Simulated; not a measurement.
# V_Al-Bi_N in AlN (F-43m), charge 0, part 2 of 2

Wanted: the geometry of V_Al-Bi_N at charge 0 in AlN (F-43m), and the states that it brings. We take a cell of 54 host atoms with 1 site emptied and Bi put on another atom's site.

Plane-wave PAW DFT, r2SCAN; relaxation and single points of a defect supercell.

So far: The structure; Geometry, r2SCAN.

## (3) Single point

Level of this step: plane-wave PAW DFT, r2SCAN; single point of a neutral defect supercell on the structure relaxed with r2SCAN; PAW set soft_1.

Defect states can disperse in a cell of this size, so the energy is taken again at a 2×2×2 shifted mesh, on the relaxed structure. This run also reports how far each state near the gap is spread, and the spin density at the nuclei.

The sampling is now a 2×2×2 shifted mesh.

File q0_M1.point/input.yaml:

```yaml
crystal:
  checkpoint: "../q0_M1.relax.run"
  host: checkpoint
basis:
  ecutwfc: 500
  xc_grid: 2
hamiltonian:
  xc: r2scan
  pseudopotentials: { kind: paw, paw: { folder: soft_1 } }
kpoints:
  mp_grid: { grid: [2, 2, 2], shift: [0.5, 0.5, 0.5] }
magnetization:
  spin_polarized: true
  initial_magnetization: 1
  spin_locking: { lock_magnetization: hard }
scf:
  occupations: { method: fermi_dirac, width: 0.01 }
  max_iter: 80
output:
  forces: true
  eigenvalues: true
  charged_corrections:
    epsilon: 4.64
    static_epsilon: 8.51
    defect_position: [0.375, 0.541667, 0.708333]
  eigenstates: { localisation: true }
  populations: true
  efg: {}
checkpoint:
  read: "../q0_M1.relax.run"
  write: "../q0_M1.point.run"
  compress: false
  write_wavefunctions: false
  write_every: 100000
```

The run is started by

```sh
$ dft run input.yaml --threads 4 --pin off --max-ram 7536MiB --backend cpu --events-out ev --progress --plain --runs-dir out
```

Numbers of over 12 decimals in the logs are rounded to 6 here.

Output:

```text
[...]
crystal.checkpoint: the structure is that of <dir>, a `relax` run, at its step 11: its result, under r2scan at a charge of 0 e; 53 atoms read, 0 with a starting moment; crystal.structure_sha256 for this input is
Bi: output.efg is read without spin–orbit coupling, which moves field gradients at and beside such atoms by some per cent and up to a factor of two; PAW files take it under magnetization.noncollinear and magnetization.spin_orbit
[...]
Crystal: 53 atoms, lattice volume = 563.102 Å³
Basis set: ecut = 500 eV, 14331 PW (Γ), exchange–correlation on 144×144×144 points (8 copies of the dense FFT grid, shifted against one another)
Bands: 165, of which v1, the nominal top of the filled ones, is band 112 counted from 1 (111 counted from 0)
Symmetry: 1 space group operations
[...]
k-points: 4 of 8 (time reversal used)
[...]
Stability of the state it starts from, as read at its close in the collinear treatment: not read, because the mixer in use, unlike msr1, does not test its closes by its own steps (another_mixer); its run was given moments
Starting moments: Σ|m| = 1 μB on 53 of 53 sites; this step starts from the density that it was given
[...]
SCF iter  11: F=-36543.980733 eV  HF=-36543.980733 eV  |F-HF|=7.72e-9  |Δ(HF+E_count)|=   4.79e-8  Δρ=1.13e-6 (↑1.13e-6 ↓1.11e-6)  dr2=1.93e-8  dr2_τ=2.01e-10  dr2_m=7.09e-10  M=1.000 μB ∫|m|=2.220 μB  ethr=4.48e-11  ⟨swp⟩=14.5  Hψ=7344  notcnv=0
SCF 1 converged in 11 iterations: F = -36543.980733 eV  dr2 = 1.93e-8
[...]
this state was not tested for a lower state beside it, because the mixer in use, unlike msr1, does not test its closes by its own steps (another_mixer; see scf.mixing.algorithm and scf.lower_state_search)
SCF converged after 11 iterations
Magnetization: 1.0000 μB (112.0000 up, 111.0000 down)
Absolute magnetization: 2.2288 μB (∫|ρ↑−ρ↓|, with the PAW one-centre terms)
[...]
Per-site moments (μB) at R_I (Å): [(8.691933753680703e-5, 0.779723), (0.000443785, 0.777888), (-4.547778866788487e-6, 0.778877), [... 50 left out ...]
Free energy (F): -36543.980733 eV
[...]
Internal energy: -36543.980733 eV  (E = F + TS)
E sigma→0 (E₀):  -36543.980733 eV
Fermi energy:    9.987681 (↑ 10.017906, ↓ 9.920655) eV
[...]
--- Forces (eV/Å), atoms counted from 1 ---
  atom   1  Al     0.05197068     0.02191978     0.03524051
  atom   2  N     -0.04225962    -0.06300366    -0.04748421
  [... 15 atoms left out ...]
  atom  18  N     -0.07810912     0.02946797    -0.02168485
  [... 6 atoms left out ...]
  atom  25  Al    -0.22930881     0.11339073    -0.12117538
  [... 3 atoms left out ...]
  atom  29  Al    -0.03996387     0.13391810    -0.04050680
  atom  30  Bi     0.21659314    -0.30495029     0.21866905
  [... 2 atoms left out ...]
  atom  33  Al     0.05811317     0.00682044     0.11960893
  atom  34  N     -0.01940241     0.03689747    -0.08332669
  atom  35  N     -0.14081785     0.01661827    -0.13883366
  [... 10 atoms left out ...]
  atom  46  Al    -0.11999451     0.11270871    -0.23365234
  [... 3 atoms left out ...]
  atom  50  Al    -0.00131169     0.00312420     0.00752104
  [... 1 atom left out ...]
  atom  52  Al    -0.00151458     0.10534940     0.11739828
  [... 1 atom left out ...]
  max |Σ_I F_I| component: 2.42e-2 eV/Å
--- PAW observables at the nuclei: V_zz in 10²¹ V/m², potentials from the cell's mean, atoms counted from 1 ---
  [... 34 lines on atoms farther from the defect left out ...]
  atom  18  N  V_zz =    +3.112808   η = 0.0300   by run symmetry: allowed
            electrostatic potential = -517.346130 V   contact ρ = 1412.480736 e/Å³   contact ρ_s (e/Å³): all electrons +1.132161, valence +1.352638
  [... 12 lines on atoms farther from the defect left out ...]
  atom  25  Al V_zz =    +4.245796   η = 0.1425   by run symmetry: allowed
[...]
atom  29  Al V_zz =    +3.766629   η = 0.1578   by run symmetry: allowed
[...]
atom  30  Bi V_zz =   -69.338944   η = 0.5864   by run symmetry: allowed
[...]
atom  33  Al V_zz =    -0.787775   η = 0.5619   by run symmetry: allowed
[...]
atom  34  N  V_zz =    +3.107333   η = 0.0289   by run symmetry: allowed
[...]
atom  35  N  V_zz =    +2.384924   η = 0.0874   by run symmetry: allowed
[...]
atom  46  Al V_zz =    +4.255958   η = 0.1453   by run symmetry: allowed
[...]
atom  50  Al V_zz =    -0.859176   η = 0.9103   by run symmetry: allowed
[...]
atom  52  Al V_zz =    -1.143627   η = 0.5392   by run symmetry: allowed
[...]
--- Band table (eV; the first three rows and the last of 8) ---
[...]
[... further k-points left out ...]
--- Löwdin populations: 53 sites ---
  site symbol       q [e]    m [muB]
     0     Al      1.8850     0.0000
     1      N      6.0494     0.0006
  [... 15 atoms left out ...]
    17      N      6.0008     0.2406
  [... 6 atoms left out ...]
    24     Al      2.0993     0.2145
  [... 3 atoms left out ...]
    28     Al      2.1191    -0.1504
    29     Bi     14.2863     0.2336
  [... 2 atoms left out ...]
    32     Al      1.8967    -0.0055
    33      N      6.0008     0.2416
    34      N      6.0167    -0.2419
  [... 10 atoms left out ...]
    45     Al      2.0990     0.2138
  [... 3 atoms left out ...]
    49     Al      1.8979    -0.0058
  [... 1 atom left out ...]
    51     Al      1.8949     0.0087
  [... 1 atom left out ...]
  spilling = 0.008012 (of n_electrons = 223.000000)
```

The job ended after 1.8 min (4 threads of Arm Neoverse V1, shared host; peak memory 3 GiB).

Under r2SCAN at a 2×2×2 shifted mesh the largest force component on this structure is 0.30 eV/Å, so it isn't at rest in these settings.

States next to the filling edge at the first k-point, on the run's own zero (eigenstates.tsv). The participation number counts the atoms that a state is spread over, of 53; bands count from 0.

```csv
spin,band,energy (eV),occupation,participation,largest share on,share
down,105,6.724,1.00,27.8,N53,0.06
down,106,6.844,1.00,26.3,N35,0.10
down,107,6.856,1.00,27.9,N37,0.06
down,108,6.921,1.00,16.8,N35,0.17
down,109,7.233,1.00,7.9,N34,0.21
down,110,9.590,1.00,7.5,Bi30,0.25
down,111,10.787,0.00,8.8,Bi30,0.26
down,112,10.884,0.00,9.9,Bi30,0.20
down,113,12.033,0.00,41.6,Al29,0.04
down,114,12.175,0.00,43.5,Al9,0.05
down,115,12.260,0.00,47.4,Al29,0.04
up,106,6.801,1.00,23.6,N49,0.08
up,107,6.860,1.00,29.3,N43,0.06
up,108,7.001,1.00,7.9,N35,0.30
up,109,7.020,1.00,15.5,N49,0.11
up,110,9.624,1.00,10.4,Bi30,0.23
up,111,9.776,1.00,8.7,Bi30,0.25
up,112,10.492,0.00,9.6,Bi30,0.20
up,113,12.011,0.00,41.6,Al46,0.04
up,114,12.130,0.00,43.4,Al25,0.05
up,115,12.207,0.00,45.8,Al29,0.05
up,116,12.629,0.00,48.4,Al29,0.04
```

Under r2SCAN at the first k-point of a 2×2×2 shifted mesh, the highest filled state is spin up, spread over 9 of 53 atoms, and the lowest empty one, 0.72 eV above it, is spin up, spread over 10 of 53 atoms.

Löwdin populations of the atoms near the centre, and their excess over far atoms of the same element, which can also hold differences between inequivalent host sites (the log counts sites from 0):

```csv
atom,distance from the centre (Å),electrons,excess
Bi30,0.21,14.286,-
N34,2.52,6.001,-0.049
N18,2.53,6.001,-0.049
N35,2.54,6.017,-0.033
Al46,2.55,2.099,0.213
Al25,2.56,2.099,0.213
Al29,2.57,2.119,0.233
Al52,3.24,1.895,0.009
```

The largest moments in the atoms' spheres: N35 -0.18, N34 0.18, N18 0.18, Bi30 0.07, N45 0.05, N8 0.05 μB.

From the caveats of place-levels on the r2SCAN run of this state at a 2×2×2 shifted mesh, each cut to its opening words:

- charge 0 (1 μB): its sublattices stand up to 0.0108 Å off the host's, which by the two runs' forces adds about +0.02 eV to its energy against the host's, and moves the band [...]
- charge 0 (1 μB): its displacements don't fall off away from the defect: farther atoms stand 0.027 Å off the host's places
- charge 0 (1 μB): flagged: stability check not made

## (4) What came out

```
charge                                                                 : 0
total moment                                                           : 1.00 μB, locked in the input
energy gained in the first finished relaxation of this state as set up : 19.50 eV, from the randomly displaced start
largest displacement from the ideal sites                              : 1.15 Å
atoms nearest to the centre                                            : Bi 0.21, N 2.52, N 2.53, N 2.54, Al 2.55, Al 2.56, Al 2.57 Å
highest filled state at the first k-point                              : spin up, spread over 9 of 53 atoms
lowest empty state at the first k-point                                : 0.72 eV above it, spin up, spread over 10 of 53 atoms
```

In words: At charge 0 the cell relaxes by 19.50 eV from its start (a figure that depends in part on that start) in its first finished relaxation; after the last one (r2SCAN) atoms stand up to 1.15 Å from the ideal sites; at the first k-point the highest filled state is spread over 9 of 53 atoms and the lowest empty one lies 0.72 eV above it. place-levels (r2SCAN) holds charge 0 at 1 μB, and puts (+1/0) at 3.00 eV and (0/−1) at 3.26 eV above the valence top, with a gap of 3.92 eV. The energy fell by 19.498 eV from the randomly displaced start; against the sites as typed, Bi30 ends farthest off, by 1.15 Å, once the mean shift is taken out. What this leaves open: r2SCAN makes the gap too small and tends to spread out bound carriers; spin–orbit coupling, which can matter with heavy atoms, is left out; force components of up to 0.30 eV/Å remain in a run at the final settings.

[Logs are printed without paths, hosts, clocks, repeated set-up lines and the standing remarks that a program may print on its own settings, such as how far it seeks lower states.]

[Hosts, paths, dates, database ids (printed as entryN), source tags and the programs' standing remarks are cut or masked in the printed files.]

[A defect's name tells the site on which it was built; relaxed atoms can leave that site.]

[For some hosts the program warned that the k-mesh of the response run may be too coarse for force constants and the static dielectric constant; such warnings are not shown here.]
